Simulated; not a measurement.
## Charge state 0 of Li_i (10-fold void) in LiMgVO4 (Cmcm)

How does the lattice of LiMgVO4 (Cmcm) respond to Li_i (10-fold void) at charge 0, and which states lie at the filling edge? The model is a cell of 56 host atoms with 1 Li put in.

Method: plane-wave PAW DFT, PBEsol; relaxation and single points of a defect supercell.

### 1. The structure

The cell holds 57 atoms: 9 Li, 8 Mg, 8 V and 32 O. Cell: a = 10.594 Å, b = 8.385 Å, c = 10.248 Å, α = 68.5°, β = 47.4°, γ = 64.1°. It derives from LiMgVO4 (space group Cmcm). Nearest the centre at fractional (0.512, 0.488, 0.488): Li57 at 0.00 Å, V18 at 2.00 Å, V23 at 2.00 Å, O31 at 2.00 Å, O45 at 2.00 Å, Li2 at 2.09 Å, Li7 at 2.09 Å, O52 at 2.18 Å.

The host's dielectric constants go in as inputs: (3.63, 3.69, 3.60) for the electrons alone, (12.15, 8.58, 7.38) with the ions, computed on the host (DFPT, PBEsol).

The cell's shortest repeat is 8.4 Å.

The run is spin-polarised, with the moment locked to 1 μB.

### 2. Relaxing the atoms, PBEsol

Each atom starts 0.05 Å or so off its site in a random direction: a symmetric start keeps its symmetry, and would miss off-centre moves and Jahn–Teller distortions. Forces are taken at one point at (¼, ¼, ¼). The electron count is odd, so at least one spin is unpaired; this run locks the moment at 1 μB.

Input file q0_M1.relax/input.yaml:

```yaml
crystal:
  lattice:
    - [0.0, 8.5717248, 6.22503206]
    - [5.61714234, 0.0, 6.22503206]
    - [5.61714234, 8.5717248, 0.0]
  atoms:
    - { symbol: Li, position: [0.4561773, 0.2938227, 0.2061773] }
    - { symbol: Li, position: [0.4561773, 0.2938227, 0.7061773] }
    - { symbol: Li, position: [0.9561773, 0.7938227, 0.2061773] }
    - { symbol: Li, position: [0.9561773, 0.7938227, 0.7061773] }
    - { symbol: Li, position: [0.0438227, 0.2061773, 0.2938227] }
    - { symbol: Li, position: [0.0438227, 0.2061773, 0.7938227] }
    - { symbol: Li, position: [0.5438227, 0.7061773, 0.2938227] }
    - { symbol: Li, position: [0.5438227, 0.7061773, 0.7938227] }
    - { symbol: Mg, position: [0.0, 0.5, 0.0] }
    - { symbol: Mg, position: [0.0, 0.5, 0.5] }
    - { symbol: Mg, position: [0.5, 0.0, 0.0] }
    - { symbol: Mg, position: [0.5, 0.0, 0.5] }
    - { symbol: Mg, position: [0.25, 0.75, 0.25] }
    - { symbol: Mg, position: [0.25, 0.75, 0.75] }
    - { symbol: Mg, position: [0.75, 0.25, 0.25] }
    - { symbol: Mg, position: [0.75, 0.25, 0.75] }
    - { symbol: V, position: [0.30234376, 0.44765624, 0.05234376] }
    - { symbol: V, position: [0.30234376, 0.44765624, 0.55234376] }
    - { symbol: V, position: [0.80234376, 0.94765624, 0.05234376] }
    - { symbol: V, position: [0.80234376, 0.94765624, 0.55234376] }
    - { symbol: V, position: [0.19765624, 0.05234376, 0.44765624] }
    - { symbol: V, position: [0.19765624, 0.05234376, 0.94765624] }
    - { symbol: V, position: [0.69765624, 0.55234376, 0.44765624] }
    - { symbol: V, position: [0.69765624, 0.55234376, 0.94765624] }
    - { symbol: O, position: [0.35567399, 0.61446977, 0.38553023] }
    - { symbol: O, position: [0.35567399, 0.61446977, 0.88553023] }
    - { symbol: O, position: [0.85567399, 0.11446977, 0.38553023] }
    - { symbol: O, position: [0.85567399, 0.11446977, 0.88553023] }
    - { symbol: O, position: [0.25754378, 0.99245622, 0.26235582] }
    - { symbol: O, position: [0.25754378, 0.99245622, 0.76235582] }
    - { symbol: O, position: [0.75754378, 0.49245622, 0.26235582] }
    - { symbol: O, position: [0.75754378, 0.49245622, 0.76235582] }
    - { symbol: O, position: [0.24245622, 0.50754378, 0.23764418] }
    - { symbol: O, position: [0.24245622, 0.50754378, 0.73764418] }
    - { symbol: O, position: [0.74245622, 0.00754378, 0.23764418] }
    - { symbol: O, position: [0.74245622, 0.00754378, 0.73764418] }
    - { symbol: O, position: [0.36446977, 0.10567399, 0.39432601] }
    - { symbol: O, position: [0.36446977, 0.10567399, 0.89432601] }
    - { symbol: O, position: [0.86446977, 0.60567399, 0.39432601] }
    - { symbol: O, position: [0.86446977, 0.60567399, 0.89432601] }
    - { symbol: O, position: [0.14432601, 0.88553023, 0.11446977] }
    - { symbol: O, position: [0.14432601, 0.88553023, 0.61446977] }
    - { symbol: O, position: [0.64432601, 0.38553023, 0.11446977] }
    - { symbol: O, position: [0.64432601, 0.38553023, 0.61446977] }
    - { symbol: O, position: [0.48764418, 0.26235582, 0.49245622] }
    - { symbol: O, position: [0.48764418, 0.26235582, 0.99245622] }
    - { symbol: O, position: [0.98764418, 0.76235582, 0.49245622] }
    - { symbol: O, position: [0.98764418, 0.76235582, 0.99245622] }
    - { symbol: O, position: [0.01235582, 0.23764418, 0.00754378] }
    - { symbol: O, position: [0.01235582, 0.23764418, 0.50754378] }
    - { symbol: O, position: [0.51235582, 0.73764418, 0.00754378] }
    - { symbol: O, position: [0.51235582, 0.73764418, 0.50754378] }
    - { symbol: O, position: [0.13553023, 0.39432601, 0.10567399] }
    - { symbol: O, position: [0.13553023, 0.39432601, 0.60567399] }
    - { symbol: O, position: [0.63553023, 0.89432601, 0.10567399] }
    - { symbol: O, position: [0.63553023, 0.89432601, 0.60567399] }
    - { symbol: Li, position: [0.512065, 0.487935, 0.487935] }
  host:
    repeats: [1, 1, 1]
    atoms:
      - { symbol: Li, position: [0.4561773, 0.2938227, 0.2061773] }
      - { symbol: Li, position: [0.4561773, 0.2938227, 0.7061773] }
      # ... 54 more atoms of the perfect host
basis:
  ecutwfc: 420
  xc_grid: 2
hamiltonian:
  xc: pbesol
kpoints:
  mp_grid: { grid: [1, 1, 1], shift: [0.25, 0.25, 0.25] }
magnetization:
  spin_polarized: true
  initial_magnetization: 1
  spin_locking: { lock_magnetization: hard }
scf:
  occupations: { method: fixed }
  max_iter: 60
output:
  forces: true
  charged_corrections:
    epsilon: [3.63, 3.69, 3.6]
    static_epsilon: [12.15, 8.58, 7.38]
    defect_position: [0.512065, 0.487935, 0.487935]
relax:
  f_tol: 0.02
  max_steps: 80
  random_displacement: { amplitude: 0.05, seed: 7481 }
checkpoint:
  write: "../q0_M1.relax.run"
  compress: false
  write_wavefunctions: true
  write_every: 100000
```

On the command line:

```
$ dft run input.yaml --threads 4 --pin off --max-ram 7536MiB --backend cpu --events-out ev --progress --plain --runs-dir out
```

Numbers of over 12 decimals in the logs are rounded to 6 here.

The program printed:

```text
[... repeated set-up lines and file paths are left out, and long positions are rounded to six places ...]
Engine: dft, aarch64-unknown-linux-gnu
Pseudopotentials: kind: paw
Pseudopotential: Li, paw, valence charge 3, recommended cutoff 420 eV (normal), Li.paw
Pseudopotential: Mg, paw, valence charge 10, recommended cutoff 420 eV (normal), Mg.paw
Pseudopotential: V, paw, valence charge 13, recommended cutoff 420 eV (normal), V.paw
Pseudopotential: O, paw, valence charge 6, recommended cutoff 420 eV (normal), O.paw
Functional definition: PBEsol
  exchange = pbesol_x
  correlation = pbesol_c
Crystal: 57 atoms, lattice volume = 599.453 Å³
Basis set: ecut = 420 eV, 11639 PW (Γ), exchange–correlation on 144×120×144 points (8 copies of the dense FFT grid, shifted against one another)
Bands: 259, of which v1, the nominal top of the filled ones, is band 202 counted from 1 (201 counted from 0)
Symmetry: 1 space group operations
k-points: 1
Non-local potential: Li, projectors of the file, l = 0: 3, l = 1: 2, l = 2: 1
Non-local potential: Mg, projectors of the file, l = 0: 3, l = 1: 2, l = 2: 1
Non-local potential: V, projectors of the file, l = 0: 3, l = 1: 2, l = 2: 3, l = 3: 1
Non-local potential: O, projectors of the file, l = 0: 2, l = 1: 2, l = 2: 1
PAW form: soft (Blöchl's): semilocal exchange-correlation on the pseudo side does not see the compensation charge
PAW frozen core: Mg, regenerated for the run's functional, and the local potential with it (the file was generated under x = pbe(κ = 0.804, μ = 0.219515), c = pbe(β = 0.066725))
PAW frozen core: V, regenerated for the run's functional, and the local potential with it (the file was generated under x = pbe(κ = 0.804, μ = 0.219515), c = pbe(β = 0.066725))
PAW frozen core: O, regenerated for the run's functional, and the local potential with it (the file was generated under x = pbe(κ = 0.804, μ = 0.219515), c = pbe(β = 0.066725))
PAW one-centre angular grid: Li, 110 points (default); XC on 64 Gauss nodes
PAW one-centre angular grid: Mg, 110 points (default); XC on 64 Gauss nodes
PAW one-centre angular grid: V, 590 points (default); XC on 64 Gauss nodes
PAW one-centre angular grid: O, 110 points (default); XC on 64 Gauss nodes
Initial density: superposition of atomic densities (chi_scale 0.1, normalization cell, long waves kept (reshape's long-wave potential 0.19 eV rms))
Starting moments: Σ|m| = 1 μB on 57 of 57 sites
Initial wavefunctions: pseudopotential atomic-orbital guess
Functional: x = pbesol(κ = 0.804, μ = 0.123457), c = pbesol(β = 0.046)
SCF iter   1: F=—  HF=-58222.685039 eV  |F-HF|=—  |Δ(HF+E_count)|=         —  Δρ=5.69e-2 (↑5.69e-2 ↓5.07e-2)  dr2=9.03e1  dr2_m=4.56e-1  M=1.000 μB ∫|m|=1.055 μB  β_m=0.30  ethr=3.10e-3  ⟨swp⟩=4.0  Hψ=1418  notcnv=0  defer=108
preconditioner: auto → Resta (q_TF=auto, 2.554 Å⁻¹)  ε∞=5.7  [insulator: Δε(μ)=0.138 eV  Ē_g=11.204 eV  n_scr=174 (ndim 8)  ℏωp=24.3 eV  f_vac=0.000  ε∞_Penn≈5.7]
spin=Collinear: Resta preconditioning applied to the charge; magnetization (m = ρ↑ − ρ↓) channel mixes plain (no charge-response kernel on spin).
SCF iter   2: F=—  HF=-58214.586352 eV  |F-HF|=—  |Δ(HF+E_count)|=    8.10e0  Δρ=3.51e-2 (↑3.51e-2 ↓3.29e-2)  dr2=2.41e1  dr2_m=6.61e-1  M=1.000 μB ∫|m|=1.076 μB  β_m=0.29  ethr=3.10e-3  ⟨swp⟩=3.0  Hψ=939  notcnv=0  defer=109
SCF iter   3: F=—  HF=-58212.306115 eV  |F-HF|=—  |Δ(HF+E_count)|=    2.28e0  Δρ=2.75e-2 (↑2.75e-2 ↓2.02e-2)  dr2=1.30e1  dr2_m=5.12e-1  M=1.000 μB ∫|m|=1.092 μB  β_m=0.38  ethr=3.10e-3  ⟨swp⟩=2.5  Hψ=861  notcnv=0  defer=101
SCF iter   4: F=—  HF=-58211.869794 eV  |F-HF|=—  |Δ(HF+E_count)|=   4.36e-1  Δρ=2.86e-2 (↑2.86e-2 ↓1.56e-2)  dr2=1.39e1  dr2_m=5.34e-1  M=1.000 μB ∫|m|=1.125 μB  β_m=0.36  ethr=3.10e-3  ⟨swp⟩=3.5  Hψ=1074  notcnv=0  defer=103
SCF iter   5: F=—  HF=-58210.854999 eV  |F-HF|=—  |Δ(HF+E_count)|=    1.01e0  Δρ=2.07e-2 (↑2.07e-2 ↓7.31e-3)  dr2=5.63e0  dr2_m=4.66e-1  M=1.000 μB ∫|m|=1.179 μB  β_m=0.45  ethr=3.10e-3  ⟨swp⟩=3.0  Hψ=706  notcnv=0  defer=107
SCF iter   6: F=—  HF=-58210.628892 eV  |F-HF|=—  |Δ(HF+E_count)|=   2.26e-1  Δρ=1.40e-2 (↑1.40e-2 ↓3.77e-3)  dr2=1.97e0  dr2_m=2.85e-1  M=1.000 μB ∫|m|=1.188 μB  β_m=0.39  ethr=1.40e-3  ⟨swp⟩=2.5  Hψ=497  notcnv=0  defer=108
SCF iter   7: F=—  HF=-58210.584806 eV  |F-HF|=—  |Δ(HF+E_count)|=   4.41e-2  Δρ=1.04e-2 (↑1.04e-2 ↓1.85e-3)  dr2=1.04e0  dr2_m=1.58e-1  M=1.000 μB ∫|m|=1.185 μB  β_m=0.50  ethr=4.90e-4  ⟨swp⟩=1.5  Hψ=497  notcnv=0  defer=105
SCF iter   8: F=—  HF=-58210.578709 eV  |F-HF|=—  |Δ(HF+E_count)|=   6.10e-3  Δρ=2.88e-3 (↑2.88e-3 ↓1.77e-3)  dr2=1.30e-1  dr2_m=6.87e-3  M=1.000 μB ∫|m|=1.152 μB  β_m=0.46  ethr=2.59e-4  ⟨swp⟩=2.0  Hψ=434  notcnv=0  defer=110
SCF iter   9: F=—  HF=-58210.576945 eV  |F-HF|=—  |Δ(HF+E_count)|=   1.76e-3  Δρ=1.31e-3 (↑1.31e-3 ↓6.35e-4)  dr2=1.53e-2  dr2_m=2.82e-3  M=1.000 μB ∫|m|=1.159 μB  β_m=0.52  ethr=3.22e-5  ⟨swp⟩=2.0  Hψ=626  notcnv=0  defer=111
SCF iter  10: F=—  HF=-58210.581195 eV  |F-HF|=—  |Δ(HF+E_count)|=   4.25e-3  Δρ=4.40e-3 (↑4.40e-3 ↓4.34e-4)  dr2=1.99e-1  dr2_m=2.68e-2  M=1.000 μB ∫|m|=1.175 μB  β_m=0.45  ethr=3.80e-6  ⟨swp⟩=2.0  Hψ=775  notcnv=0  defer=111  recentre
SCF iter  11: F=—  HF=-58210.580932 eV  |F-HF|=—  |Δ(HF+E_count)|=   2.63e-4  Δρ=4.57e-3 (↑4.57e-3 ↓2.28e-4)  dr2=2.11e-1  dr2_m=2.79e-2  M=1.000 μB ∫|m|=1.172 μB  β_m=0.37  ethr=3.80e-6  ⟨swp⟩=2.0  Hψ=618  notcnv=0  defer=111
SCF iter  12: F=—  HF=-58210.579752 eV  |F-HF|=—  |Δ(HF+E_count)|=   1.18e-3  Δρ=1.17e-3 (↑1.17e-3 ↓1.74e-4)  dr2=1.31e-2  dr2_m=1.87e-3  M=1.000 μB ∫|m|=1.169 μB  β_m=0.41  ethr=3.80e-6  ⟨swp⟩=2.0  Hψ=428  notcnv=0  defer=103
SCF iter  13: F=—  HF=-58210.579798 eV  |F-HF|=—  |Δ(HF+E_count)|=   4.53e-5  Δρ=6.44e-4 (↑6.44e-4 ↓9.18e-5)  dr2=4.04e-3  dr2_m=5.56e-4  M=1.000 μB ∫|m|=1.170 μB  β_m=0.37  ethr=3.26e-6  ⟨swp⟩=1.0  Hψ=426  notcnv=0  defer=95
SCF iter  14: F=—  HF=-58210.580631 eV  |F-HF|=—  |Δ(HF+E_count)|=   8.33e-4  Δρ=1.69e-4 (↑1.69e-4 ↓4.48e-5)  dr2=2.59e-4  dr2_m=4.02e-5  M=1.000 μB ∫|m|=1.171 μB  β_m=0.41  ethr=1.00e-6  ⟨swp⟩=1.0  Hψ=518  notcnv=0  defer=93
SCF iter  15: F=—  HF=-58210.580633 eV  |F-HF|=—  |Δ(HF+E_count)|=   2.62e-6  Δρ=5.76e-5 (↑5.76e-5 ↓2.88e-5)  dr2=3.33e-5  dr2_m=4.67e-6  M=1.000 μB ∫|m|=1.172 μB  β_m=0.45  ethr=6.43e-8  ⟨swp⟩=2.0  Hψ=617  notcnv=0  defer=93
SCF iter  16: F=—  HF=-58210.580638 eV  |F-HF|=—  |Δ(HF+E_count)|=   5.05e-6  Δρ=1.20e-4 (↑1.20e-4 ↓2.63e-5)  dr2=1.65e-4  dr2_m=1.78e-5  M=1.000 μB ∫|m|=1.172 μB  β_m=0.37  ethr=8.25e-9  ⟨swp⟩=2.0  Hψ=758  notcnv=0  defer=94  recentre
[...]
SCF iter   3: F=—  HF=-58213.151379 eV  |F-HF|=—  |Δ(HF+E_count)|=   2.10e-4  Δρ=9.24e-4 (↑9.24e-4 ↓2.06e-4)  dr2=9.47e-3  dr2_m=1.06e-3  M=1.000 μB ∫|m|=1.215 μB  β_m=0.16  ethr=6.20e-7  ⟨swp⟩=2.0  Hψ=583  notcnv=0  defer=92
SCF iter   4: F=—  HF=-58213.151253 eV  |F-HF|=—  |Δ(HF+E_count)|=   1.26e-4  Δρ=1.28e-4 (↑1.28e-4 ↓1.24e-4)  dr2=1.92e-4  dr2_m=8.40e-6  M=1.000 μB ∫|m|=1.215 μB  β_m=0.30  ethr=6.20e-7  ⟨swp⟩=1.0  Hψ=432  notcnv=0  defer=86
SCF iter   5: F=—  HF=-58213.151243 eV  |F-HF|=—  |Δ(HF+E_count)|=   9.44e-6  Δρ=6.09e-5 (↑6.09e-5 ↓4.81e-5)  dr2=6.80e-5  dr2_m=1.68e-6  M=1.000 μB ∫|m|=1.215 μB  β_m=0.30  ethr=4.76e-8  ⟨swp⟩=2.0  Hψ=610  notcnv=0  defer=86
SCF iter   6: F=—  HF=-58213.152046 eV  |F-HF|=—  |Δ(HF+E_count)|=   8.02e-4  Δρ=2.20e-5 (↑2.20e-5 ↓1.77e-5)  dr2=7.84e-6  dr2_m=3.40e-7  M=1.000 μB ∫|m|=1.215 μB  β_m=0.35  ethr=1.69e-8  ⟨swp⟩=2.0  Hψ=614  notcnv=0  defer=86
SCF iter   7: F=—  HF=-58213.152045 eV  |F-HF|=—  |Δ(HF+E_count)|=   1.30e-7  Δρ=2.01e-5 (↑2.01e-5 ↓1.26e-5)  dr2=4.84e-6  dr2_m=4.00e-7  M=1.000 μB ∫|m|=1.215 μB  β_m=0.46  ethr=1.94e-9  ⟨swp⟩=2.0  Hψ=562  notcnv=0  defer=86
SCF iter   8: F=—  HF=-58213.152046 eV  |F-HF|=—  |Δ(HF+E_count)|=   6.87e-7  Δρ=6.85e-6 (↑6.85e-6 ↓6.46e-6)  dr2=1.08e-6  dr2_m=1.34e-8  M=1.000 μB ∫|m|=1.215 μB  β_m=0.44  ethr=1.20e-9  ⟨swp⟩=2.0  Hψ=681  notcnv=0  defer=86
SCF iter   9: F=—  HF=-58213.152046 eV  |F-HF|=—  |Δ(HF+E_count)|=   1.13e-7  Δρ=3.11e-6 (↑3.11e-6 ↓2.82e-6)  dr2=1.85e-7  dr2_m=3.71e-9  M=1.000 μB ∫|m|=1.215 μB  β_m=0.49  ethr=2.69e-10  ⟨swp⟩=2.0  Hψ=622  notcnv=0  defer=86
iter 10 did not close the SCF: its close was put off for a magnetic moment that had not settled (scf_convergence_deferred on its scf_iter line)
SCF iter  10: F=-58213.152046 eV  HF=-58213.152046 eV  |F-HF|=4.01e-8  |Δ(HF+E_count)|=   7.11e-8  Δρ=2.03e-6 (↑2.03e-6 ↓1.73e-6)  dr2=8.52e-8  dr2_m=1.70e-9  M=1.000 μB ∫|m|=1.215 μB  β_m=0.48  ethr=2.48e-11  ⟨swp⟩=3.0  Hψ=1234  notcnv=0
iter 11 did not close the SCF: its close was put off for a magnetic moment that had not settled (scf_convergence_deferred on its scf_iter line)
SCF iter  11: F=-58213.152046 eV  HF=-58213.152046 eV  |F-HF|=1.49e-8  |Δ(HF+E_count)|=   1.12e-8  Δρ=1.49e-6 (↑1.49e-6 ↓8.03e-7)  dr2=2.90e-8  dr2_m=2.15e-9  M=1.000 μB ∫|m|=1.215 μB  β_m=0.47  ethr=2.12e-11  ⟨swp⟩=1.0  Hψ=1148  notcnv=0
iter 12 did not close the SCF: its close was put off for a magnetic moment that had not settled (scf_convergence_deferred on its scf_iter line)
SCF iter  12: F=-58213.152046 eV  HF=-58213.152046 eV  |F-HF|=2.21e-8  |Δ(HF+E_count)|=   4.09e-9  Δρ=1.60e-6 (↑1.60e-6 ↓3.41e-7)  dr2=2.82e-8  dr2_m=3.15e-9  M=1.000 μB ∫|m|=1.215 μB  β_m=0.54  ethr=7.20e-12  ⟨swp⟩=1.0  Hψ=1020  notcnv=0
iter 13 did not close the SCF: its close was put off for a magnetic moment that had not settled (scf_convergence_deferred on its scf_iter line)
SCF iter  13: F=-58213.152046 eV  HF=-58213.152046 eV  |F-HF|=5.02e-8  |Δ(HF+E_count)|=   1.91e-9  Δρ=2.23e-6 (↑2.23e-6 ↓2.61e-7)  dr2=5.62e-8  dr2_m=6.19e-9  M=1.000 μB ∫|m|=1.215 μB  β_m=0.39  ethr=6.99e-12  ⟨swp⟩=1.0  Hψ=959  notcnv=0
SCF iter  14: F=-58213.152046 eV  HF=-58213.152046 eV  |F-HF|=4.13e-9  |Δ(HF+E_count)|=  3.64e-10  Δρ=6.35e-7 (↑6.35e-7 ↓1.52e-7)  dr2=5.00e-9  dr2_m=4.57e-10  M=1.000 μB ∫|m|=1.215 μB  ethr=6.99e-12  ⟨swp⟩=1.0  Hψ=958  notcnv=0
SCF 7 converged in 14 iterations: F = -58213.152046 eV  dr2 = 5.00e-9
relax step   7: F+E_penalty+E_count = -58213.15204637 eV  Δ(F+E_penalty+E_count) = -6.223e-4 eV  max|allowed force component| = 1.527e-2 eV/Å  Δτ_max = 0.0120 Å  (14 SCF iters, accepted)
NSCF: frozen V_eff on 1 k-points
the band table was solved once a step of the walk had ended and its energy, with any forces and stress, was formed, with the checks that follow a solve (2103 applications of the Hamiltonian). They found nothing against the state; [...]
SCF converged after 14 iterations
Stability checked in part: among states of this total moment the steps that led to this state did not find it unstable. No probe was made; neither looks for a lower state of another moment (fixed_total_moment; see scf.lower_state_search)
Magnetization: 1.0000 μB (202.0000 up, 201.0000 down)
Absolute magnetization: 1.2188 μB (∫|ρ↑−ρ↓|, with the PAW one-centre terms)
Spin contamination: 0.0058 ħ² per cell (⟨S²⟩ above its minimum at these occupations)
Per-site moments (μB) at R_I (Å): [(8.274998365008328e-5, 0.795264), (0.0014893, 0.759853), (0.00062705, 0.767591), [... 54 left out ...]
Free energy (F): -58213.152046 eV
Harris-Foulkes:  -58213.152046 eV  (|F-HF|=4.13e-9)
Internal energy: -58213.152046 eV  (E = F + TS)
E sigma→0 (E₀):  -58213.152046 eV
Fermi energy:    8.668815 (↑ 8.668815, ↓ 5.336813) eV
--- Per-component energies (eV) ---
  E_band       = -5838.664623
  E_kinetic    = 9121.769340
  E_local      = -36004.655914  (includes V_loc(G=0)·N_el)
  E_nonlocal   = 1625.454940
  E_hartree    = 13587.523394
  E_xc         = -3704.379252
  E_vxc        = -4747.812075  (∫ρ·V_xc dr)
  E_paw        = -15973.495866  (= ΣΔE_a)
  E_vpaw       = -3008.548937  (= ΣTr[D̂ρ^β])
  E_aug_tail   = 0.080994  (compensation charges beyond the density's cutoff)
  E_ewald      = -26868.247226
  E_core_change = 2.797544  (= ΣΔE_core)
  E_smearing   = -0.000000  (= −TS)
  E_closure    = -0.000000  (closes the sum)
  Σ components = -58213.152046   (vs F -58213.152046, Δ=0.00e0)
--- Forces (eV/Å), atoms counted from 1 ---
  atom   1  Li     0.00011243     0.00124607     0.00110371
  atom   2  Li    -0.00103650     0.00057468     0.00071319
  [... 4 atoms left out ...]
  atom   7  Li     0.00059164    -0.00032179    -0.00040116
  [... 10 atoms left out ...]
  atom  18  V     -0.01277536     0.00256090     0.00024810
  [... 4 atoms left out ...]
  atom  23  V      0.01526951    -0.00178989    -0.00161326
  [... 1 atom left out ...]
  atom  25  O      0.00381985     0.00103444    -0.00003552
  [... 5 atoms left out ...]
  atom  31  O     -0.00283164    -0.00362588    -0.00210423
  [... 2 atoms left out ...]
  atom  34  O      0.00322672     0.00280713     0.00227311
  [... 10 atoms left out ...]
  atom  45  O      0.00398170    -0.00293259    -0.00146722
  [... 6 atoms left out ...]
  atom  52  O     -0.00598784     0.00439757     0.00327631
  [... 4 atoms left out ...]
  atom  57  Li    -0.00069842     0.00116666     0.00022494
  max |Σ_I F_I| component: 3.26e-5 eV/Å
--- Band table (eV) ---
  k-point 0 ↑: bands = ["-66.6358", "-66.6357", "-66.6059", "-66.6058", [... 251 left out ...] "15.5248", "15.6840", "15.8443", "15.9864"]
  k-point 0 ↓: bands = ["-66.6357", "-66.6355", "-66.6058", "-66.6057", [... 251 left out ...] "15.5418", "15.6980", "15.8592", "16.0127"]
--- Relaxed structure (7 steps of the walk, 7 accepted, 0 SCFs on fresh bases) ---
  F+E_penalty+E_count = -58213.15204637 eV   max|allowed force component| = 1.527e-2 eV/Å
  atoms:
    - { symbol: Li, position: [0.462933, 0.288929, 0.198658] }
    - { symbol: Li, position: [0.452722, 0.277538, 0.718894] }
    [... 4 atoms left out ...]
    - { symbol: Li, position: [0.548657, 0.719204, 0.278915] }
    [... 10 atoms left out ...]
    - { symbol: V, position: [0.281786, 0.436921, 0.560547] }
    [... 4 atoms left out ...]
    - { symbol: V, position: [0.719011, 0.560232, 0.437956] }
    [... 1 atom left out ...]
    - { symbol: O, position: [0.357252, 0.604451, 0.393313] }
    [... 5 atoms left out ...]
    - { symbol: O, position: [0.752919, 0.495704, 0.264454] }
    [... 2 atoms left out ...]
    - { symbol: O, position: [0.247802, 0.501597, 0.734037] }
    [... 10 atoms left out ...]
    - { symbol: O, position: [0.485856, 0.263510, 0.496200] }
    [... 6 atoms left out ...]
    - { symbol: O, position: [0.514818, 0.733668, 0.502410] }
    [... 4 atoms left out ...]
    - { symbol: Li, position: [0.499763, 0.499359, 0.499706] }
```

Elapsed: 2.6 min, on 4 threads of Arm Neoverse V1, shared host; peak memory 2 GiB; 10 min of CPU time.

(Part 1 of 2 ends here.)

[Logs are printed without paths, hosts, clocks, repeated set-up lines and the standing remarks that a program may print on its own settings, such as how far it seeks lower states.]

[Hosts, paths, dates, database ids (printed as entryN), source tags and the programs' standing remarks are cut or masked in the printed files.]

[A defect's name tells the site on which it was built; relaxed atoms can leave that site.]

[For some hosts the program warned that the k-mesh of the response run may be too coarse for force constants and the static dielectric constant; such warnings are not shown here.]
